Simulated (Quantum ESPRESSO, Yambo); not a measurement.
An input for Quantum ESPRESSO 7.5 (MgSiP2 (I-42d)):

```
&control
  calculation = 'nscf'
  prefix = 'x'
  outdir = 'o'
  pseudo_dir = 'pseudo'
/
&system
  ibrav = 0
  nat = 8
  ntyp = 3
  ecutwfc = 76.0
  nbnd = 137
  force_symmorphic = .true.
/
&electrons
  conv_thr = 1e-9
  electron_maxstep = 80
  diago_full_acc = .true.
  diago_thr_init = 5e-6
/
ATOMIC_SPECIES
  Mg 24.305 Mg.upf
  Si 28.085 Si.upf
  P 30.974 P.upf
CELL_PARAMETERS angstrom
  -2.8605000000 2.8605000000 5.0475000000
  2.8605000000 -2.8605000000 5.0475000000
  2.8605000000 2.8605000000 -5.0475000000
ATOMIC_POSITIONS crystal
  Mg 0.5000000000 0.5000000000 0.0000000000
  Mg 0.2500000000 0.7500000000 0.5000000000
  Si 0.0000000000 0.0000000000 0.0000000000
  Si 0.7500000000 0.2500000000 0.5000000000
  P 0.3750000000 0.3322693242 0.4572693242
  P 0.6677306758 0.1250000000 1.0427306758
  P 0.8750000000 0.9177306758 0.5427306758
  P 0.0822693242 0.6250000000 -0.0427306758
K_POINTS automatic
  4 4 4 0 0 0
```

```sh
OMP_NUM_THREADS=1 mpirun -n 32 pw.x -nk 4 -in pw.in > pw.out
```

Q: Estimate wall time and host memory on 32 MPI ranks of Arm Neoverse V2, shared host.

It took 15 s; on shared hardware allow 7.7 s to 31 s. Peak host memory was 2.2 GiB.

[Paths, hosts, dates, memory and timing lines, banners, echoed tables and standing remarks are left out of the program output.]

[Logs are printed without paths, hosts, clocks, repeated set-up lines and the standing remarks that a program may print on its own settings, such as how far it seeks lower states.]

[Runs of the session that timed out or met a known fault of the program may be left out.]

[Hosts, paths, dates, database ids (printed as entryN), source tags and the programs' standing remarks are cut or masked in the printed files.]
